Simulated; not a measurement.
## What other settings do to the phonons of CuPd (Skaergaardite, Pm-3m)

Aim: a phonon run on CuPd (Skaergaardite, Pm-3m) at the usual settings, then tests of other inputs against it.

Calculated with an electronic-structure code; DFT PBEsol, scalar-relativistic, plane waves, PAW.

Report form: the programs' logs are mostly left out.

The database entry behind the starting cell differs from later determinations by our own check (about 0.35 % long), so it need not match the best structure at ambient conditions.

### 1. Starting point

It takes space group Pm-3m (No. 221, cubic). The conventional cell has a = 2.961 Å, b = 2.961 Å, c = 2.961 Å, α = 90.00°, β = 90.00°, γ = 90.00°. Cu has 8 Pd at 2.56 Å nearest. Pd has 8 Cu at 2.56 Å nearest. Farther neighbours are not listed.

### 2. Modes at Γ

The cell comes from relaxations at this level that are not shown. The zone centre comes first: it holds the modes that light can see, as far as symmetry allows. No field response is asked, since the mesh shows no gap.

File input.yaml:

```yaml
crystal:
  lattice:
    - [2.9612935325, 0.0, 0.0]
    - [0.0, 2.9612935325, 0.0]
    - [0.0, 0.0, 2.9612935325]
  atoms:
    - { symbol: Cu, position: [0.0, 0.0, 0.0] }
    - { symbol: Pd, position: [0.5, 0.5, 0.5] }
kpoints:
  mp_grid: { grid: [16, 16, 16] }
hamiltonian:
  xc: pbesol
scf:
  occupations: { method: methfessel_paxton, width: 0.2 }
output:
  eigenvalues: true
phonons:
  method: dfpt
```

On the command line:

```console
$ dft run input.yaml --threads 4 --pin off --max-ram 7168MiB --backend cpu --events-out ev --progress --plain --runs-dir out
```

The job ended after 18 s (4 threads of Arm Neoverse V1, shared host; peak memory 0.94 GiB; 65 s of CPU time).

This step gave:

| Item | Value |
| --- | --- |
| volume per atom | 12.98 Å³ |
| gap on the k-mesh | 0 eV |
| sum-rule residual before enforcement | 4.59e-5 eV/Å² |
| point group | m-3m |
| highest optical mode at the zone centre (no LO-TO term) | 223.4 cm⁻¹ |
| lowest optical zone-centre mode | 223.4 cm⁻¹ |

Patterns of degenerate modes are one choice out of their space. The modes at Γ (shares of kinetic energy by element, %):

```
mode  frequency (cm⁻¹)  symmetry  Cu %  Pd %
   1               0.0  acoustic    37    63
   2               0.0  acoustic    37    63
   3               0.0  acoustic    37    63
   4             223.4       T1u    63    37
   5             223.4       T1u    63    37
   6             223.4       T1u    63    37
```

Displacements in mode 4 (223.4 cm⁻¹), the largest set to 1:
```
Cu1  0.00  0.00  1.00
Pd2  0.00  0.00 -0.60
```

Before it was imposed, the acoustic sum rule was missed by 4.6e-5 eV/Å². Small misses are needed for a sound result but don't prove that mesh and cutoff are converged. The lowest optical mode is real, 223 cm⁻¹.

### 3. The dispersion

Stability and thermal properties need the whole zone. Linear response on a 4×4×4 q mesh gives force constants as far as a supercell of that size would.

Changes to input.yaml since step 2:

```diff
@@ -18 +18,8 @@
   method: dfpt
+  qmesh: [4, 4, 4]
+  temperatures: { t_max: 1000, t_step: 50 }
+  qpath:
+    path:
+      - [[0.0, 0.0, 0.0], [0.0, 0.5, 0.0], [0.5, 0.5, 0.0], [0.0, 0.0, 0.0], [0.5, 0.5, 0.5], [0.0, 0.5, 0.0]]
+      - [[0.5, 0.5, 0.5], [0.5, 0.5, 0.0]]
+    npoints: 10
```

Elapsed: 9.8 min, on 4 threads; peak memory 3.5 GiB.

This step gave:

```yaml
sum_rule_residual_before_enforcement: 4.03e-5 eV/Å²
lowest_frequency_on_the_path: 0 cm⁻¹
highest_frequency_on_the_path_or_at_a_solved_wavevector: 245.4 cm⁻¹
mean_frequency: 160.1 cm⁻¹
debye_temperature_second_moment: 317 K
logarithmic_mean_frequency: 146.8 cm⁻¹
lowest_mode_on_the_q_mesh_acoustic_modes_at_gamma_apart: 37.36 cm⁻¹
zero_point_energy_per_atom: 29.77 meV
heat_capacity_at_300_k: 23.62 J/(mol atoms K)
vibrational_entropy_at_300_k: 34.38 J/(mol atoms K)
```

Frequencies (cm⁻¹) solved at each irreducible wavevector; negative means imaginary. Frequencies by wavevector, by row:

```
q in reciprocal lattice units  star  mode 1  mode 2  mode 3  mode 4  mode 5  mode 6
                        0 0 0     1       0       0       0   223.4   223.4   223.4
                     0 0 0.25     6    84.7    84.7   112.3   210.8   210.8   220.8
                     0 0 -0.5     3   136.6   136.6   176.6   189.2   189.2     198
                  0 0.25 0.25    12    37.4   108.8   158.1   194.2   200.8   234.4
                  0 0.25 -0.5    12    95.1   107.3   134.6   185.6   225.9     230
                  0 -0.5 -0.5     3    49.6    49.6   134.1   183.4   245.4   245.4
               0.25 0.25 0.25     8    95.5    95.5   130.1   210.3   217.9   217.9
               0.25 0.25 -0.5    12    88.8   101.1   148.9   187.3     224   227.5
               0.25 -0.5 -0.5     6   101.8   101.8   146.9   183.8   225.5   225.5
               -0.5 -0.5 -0.5     1   160.2   160.2   160.2   179.6   179.6   179.6
```

Symmetry leaves 10 wavevectors to solve. The lowest mode among them, the acoustic zeros apart, lies at q = (0, 0.25, 0.25) and is real, 37.4 cm⁻¹.

### 4. Test: looser force threshold

The change under test: looser force threshold. Small displacements give small forces, which a loose threshold can swamp. Against the base run the input also has finite displacements, to which this key belongs, in place of linear response, in the unit cell and a cap on SCF iterations.

input.yaml, the sections that differ from step 3:

```yaml
scf:
  occupations: { method: methfessel_paxton, width: 0.2 }
  max_iter: 90
phonons:
  method: fd
  supercell: [1, 1, 1]
  dr2_threshold: 0.0001
  amplitude: 0.002
# crystal, kpoints, hamiltonian, output: as in step 3
```

It took 10 s on 4 threads; peak memory 0.56 GiB; 37 s of CPU time.

The run finished. A setting was moved off its sound value on purpose, so it serves as a test and not as the result.

The fault put into the input: a force threshold too loose for the displacement.

### 5. Test: response accuracy high

The change under test: response accuracy high. The key sets when the response loops end. Against the base run the input also has a 2×2×2 q mesh.

input.yaml, the sections that differ from step 4:

```yaml
scf:
  occupations: { method: methfessel_paxton, width: 0.2 }
phonons:
  method: dfpt
  qmesh: [2, 2, 2]
  temperatures: { t_max: 1000, t_step: 50 }
  qpath:
    path:
      - [[0.0, 0.0, 0.0], [0.0, 0.5, 0.0], [0.5, 0.5, 0.0], [0.0, 0.0, 0.0], [0.5, 0.5, 0.5], [0.0, 0.5, 0.0]]
      - [[0.5, 0.5, 0.5], [0.5, 0.5, 0.0]]
    npoints: 10
  response_accuracy: high
# crystal, kpoints, hamiltonian, output: as in step 4
```

Run time: 1.8 min. Hardware: 4 threads; peak memory 1.4 GiB.

This step gave:

| Quantity | Value |
| --- | --- |
| sum-rule residual before enforcement | 3.55e-5 eV/Å² |
| mean frequency | 160.3 cm⁻¹ |
| lowest mode on the q mesh (acoustic modes at Γ apart) | 49.6 cm⁻¹ |

Frequencies (cm⁻¹) solved at each irreducible wavevector; negative means imaginary. Frequencies by wavevector, by row:

```
q in reciprocal lattice units  star  mode 1  mode 2  mode 3  mode 4  mode 5  mode 6
                        0 0 0     1       0       0       0   223.4   223.4   223.4
                     0 0 -0.5     3   136.6   136.6   176.6   189.2   189.2     198
                  0 -0.5 -0.5     3    49.6    49.6   134.1   183.4   245.4   245.4
               -0.5 -0.5 -0.5     1   160.2   160.2   160.2   179.6   179.6   179.6
```

Patterns of degenerate modes are one choice out of their space. Modes at Γ, with each element's share of the kinetic energy:

(Unchanged from step 2.)

With response accuracy high the modes at Γ move by less than 0.1 cm⁻¹.

### 6. Test: Fermi-Dirac smearing 0.025 eV

The change under test: Fermi-Dirac smearing 0.025 eV. Smearing changes how the states near the Fermi level or the gap screen a displacement. Against the base run the input also has a 2×2×2 q mesh.

Changes to input.yaml since step 5:

```diff
@@ -13,3 +13,3 @@
 scf:
-  occupations: { method: methfessel_paxton, width: 0.2 }
+  occupations: { method: fermi_dirac, width: 0.025 }
 output:
@@ -25,2 +25 @@
     npoints: 10
-  response_accuracy: high
```

It took 94 s on 4 threads; peak memory 1.4 GiB.

This step gave:

| Item | Value |
| --- | --- |
| sum-rule residual before enforcement | 1.12e-4 eV/Å² |
| highest frequency on the path or at a solved wavevector | 245.5 cm⁻¹ |
| mean frequency | 160 cm⁻¹ |
| highest optical mode at the zone centre (no LO-TO term) | 223.0 cm⁻¹ |
| lowest optical zone-centre mode | 223.0 cm⁻¹ |
| lowest mode on the q mesh (acoustic modes at Γ apart) | 48.54 cm⁻¹ |

Frequencies (cm⁻¹) solved at each irreducible wavevector; negative means imaginary. Frequencies by wavevector, by row:

```
q in reciprocal lattice units  star  mode 1  mode 2  mode 3  mode 4  mode 5  mode 6
                        0 0 0     1       0       0       0     223     223     223
                     0 0 -0.5     3   136.8   136.8   176.4   189.1   189.1   197.5
                  0 -0.5 -0.5     3    48.5    48.5   134.1     183   245.5   245.5
               -0.5 -0.5 -0.5     1   159.2   159.2   159.2   179.3   179.3   179.3
```

Patterns of degenerate modes are one choice out of their space. The modes at Γ (shares of kinetic energy by element, %):

```
mode  frequency (cm⁻¹)  symmetry  Cu %  Pd %
   1               0.0  acoustic    37    63
   2               0.0  acoustic    37    63
   3               0.0  acoustic    37    63
   4             223.0       T1u    63    37
   5             223.0       T1u    63    37
   6             223.0       T1u    63    37
```

With Fermi-Dirac smearing 0.025 eV the modes at Γ move by up to 0.5 cm⁻¹.

### 7. Test: SCF threshold 1e-07 eV

The change under test: SCF threshold 1e-07 eV. Left out, the threshold of a response run is 1e-10 eV or tighter, since second derivatives need a tighter ground state than energies do; the typed value is looser. Against the base run the input also has a 2×2×2 q mesh.

Changes to input.yaml since step 6:

```diff
@@ -13,3 +13,4 @@
 scf:
-  occupations: { method: fermi_dirac, width: 0.025 }
+  occupations: { method: methfessel_paxton, width: 0.2 }
+  convergence: { dr2_threshold: 1.0e-07 }
 output:
```

It took 2 min on 4 threads; peak memory 1.4 GiB; 7.7 min of CPU time.

Numbers from this step:

```
sum-rule residual before enforcement                    : 8.70e-5 eV/Å²
highest frequency on the path or at a solved wavevector : 245.4 cm⁻¹
mean frequency                                          : 160.3 cm⁻¹
highest optical mode at the zone centre (no LO-TO term) : 223.4 cm⁻¹
lowest optical zone-centre mode                         : 223.4 cm⁻¹
lowest mode on the q mesh (acoustic modes at Γ apart)   : 49.6 cm⁻¹
```

Frequencies (cm⁻¹) solved at each irreducible wavevector; negative means imaginary. Frequencies by wavevector, by row:

(Unchanged from step 5.)

Patterns of degenerate modes are one choice out of their space. Modes at Γ, with each element's share of the kinetic energy:

(Unchanged from step 2.)

With SCF threshold 1e-07 eV the modes at Γ move by less than 0.1 cm⁻¹. The program converged the ground state far past the typed threshold, as a response run does, so the frequencies hardly move; the sum-rule residuals can still show it.

### 8. Outcome

```yaml
highest_optical_mode_at_the_zone_centre_no_lo_to_term_base: 223 cm⁻¹
lowest_optical_zone_centre_mode_base: 223 cm⁻¹
highest_optical_mode_at_the_zone_centre_no_lo_to_term_response_accuracy_high: 223 cm⁻¹
lowest_optical_zone_centre_mode_response_accuracy_high: 223 cm⁻¹
highest_optical_mode_at_the_zone_centre_no_lo_to_term_fermi_dirac_smearing_0p025_ev: 223 cm⁻¹
lowest_optical_zone_centre_mode_fermi_dirac_smearing_0p025_ev: 223 cm⁻¹
highest_optical_mode_at_the_zone_centre_no_lo_to_term_scf_threshold_1e_07_ev: 223 cm⁻¹
lowest_optical_zone_centre_mode_scf_threshold_1e_07_ev: 223 cm⁻¹
```

With finite displacements and looser force threshold in place of linear response, the modes at Γ move by up to 0.8 cm⁻¹, so here the doubtful setting does no harm at these points. With response accuracy high the modes at Γ move by less than 0.1 cm⁻¹. With Fermi-Dirac smearing 0.025 eV the modes at Γ move by up to 0.5 cm⁻¹. With SCF threshold 1e-07 eV the modes at Γ move by less than 0.1 cm⁻¹. The program converged the ground state far past the typed threshold, as a response run does, so the frequencies hardly move; the sum-rule residuals can still show it. With no gap, or one that is small against the smearing, the frequencies hang on the k mesh and the smearing, most of all near Kohn anomalies. The phonon runs are without spin polarisation, although the cell has an odd electron count. These are harmonic frequencies at zero temperature: anharmonic shifts, linewidths and thermal expansion are left out.

[Logs are printed without paths, hosts, clocks, repeated set-up lines and the standing remarks that a program may print on its own settings, such as how far it seeks lower states.]

[Hosts, paths, dates, database ids (printed as entryN), source tags and the programs' standing remarks are cut or masked in the printed files.]
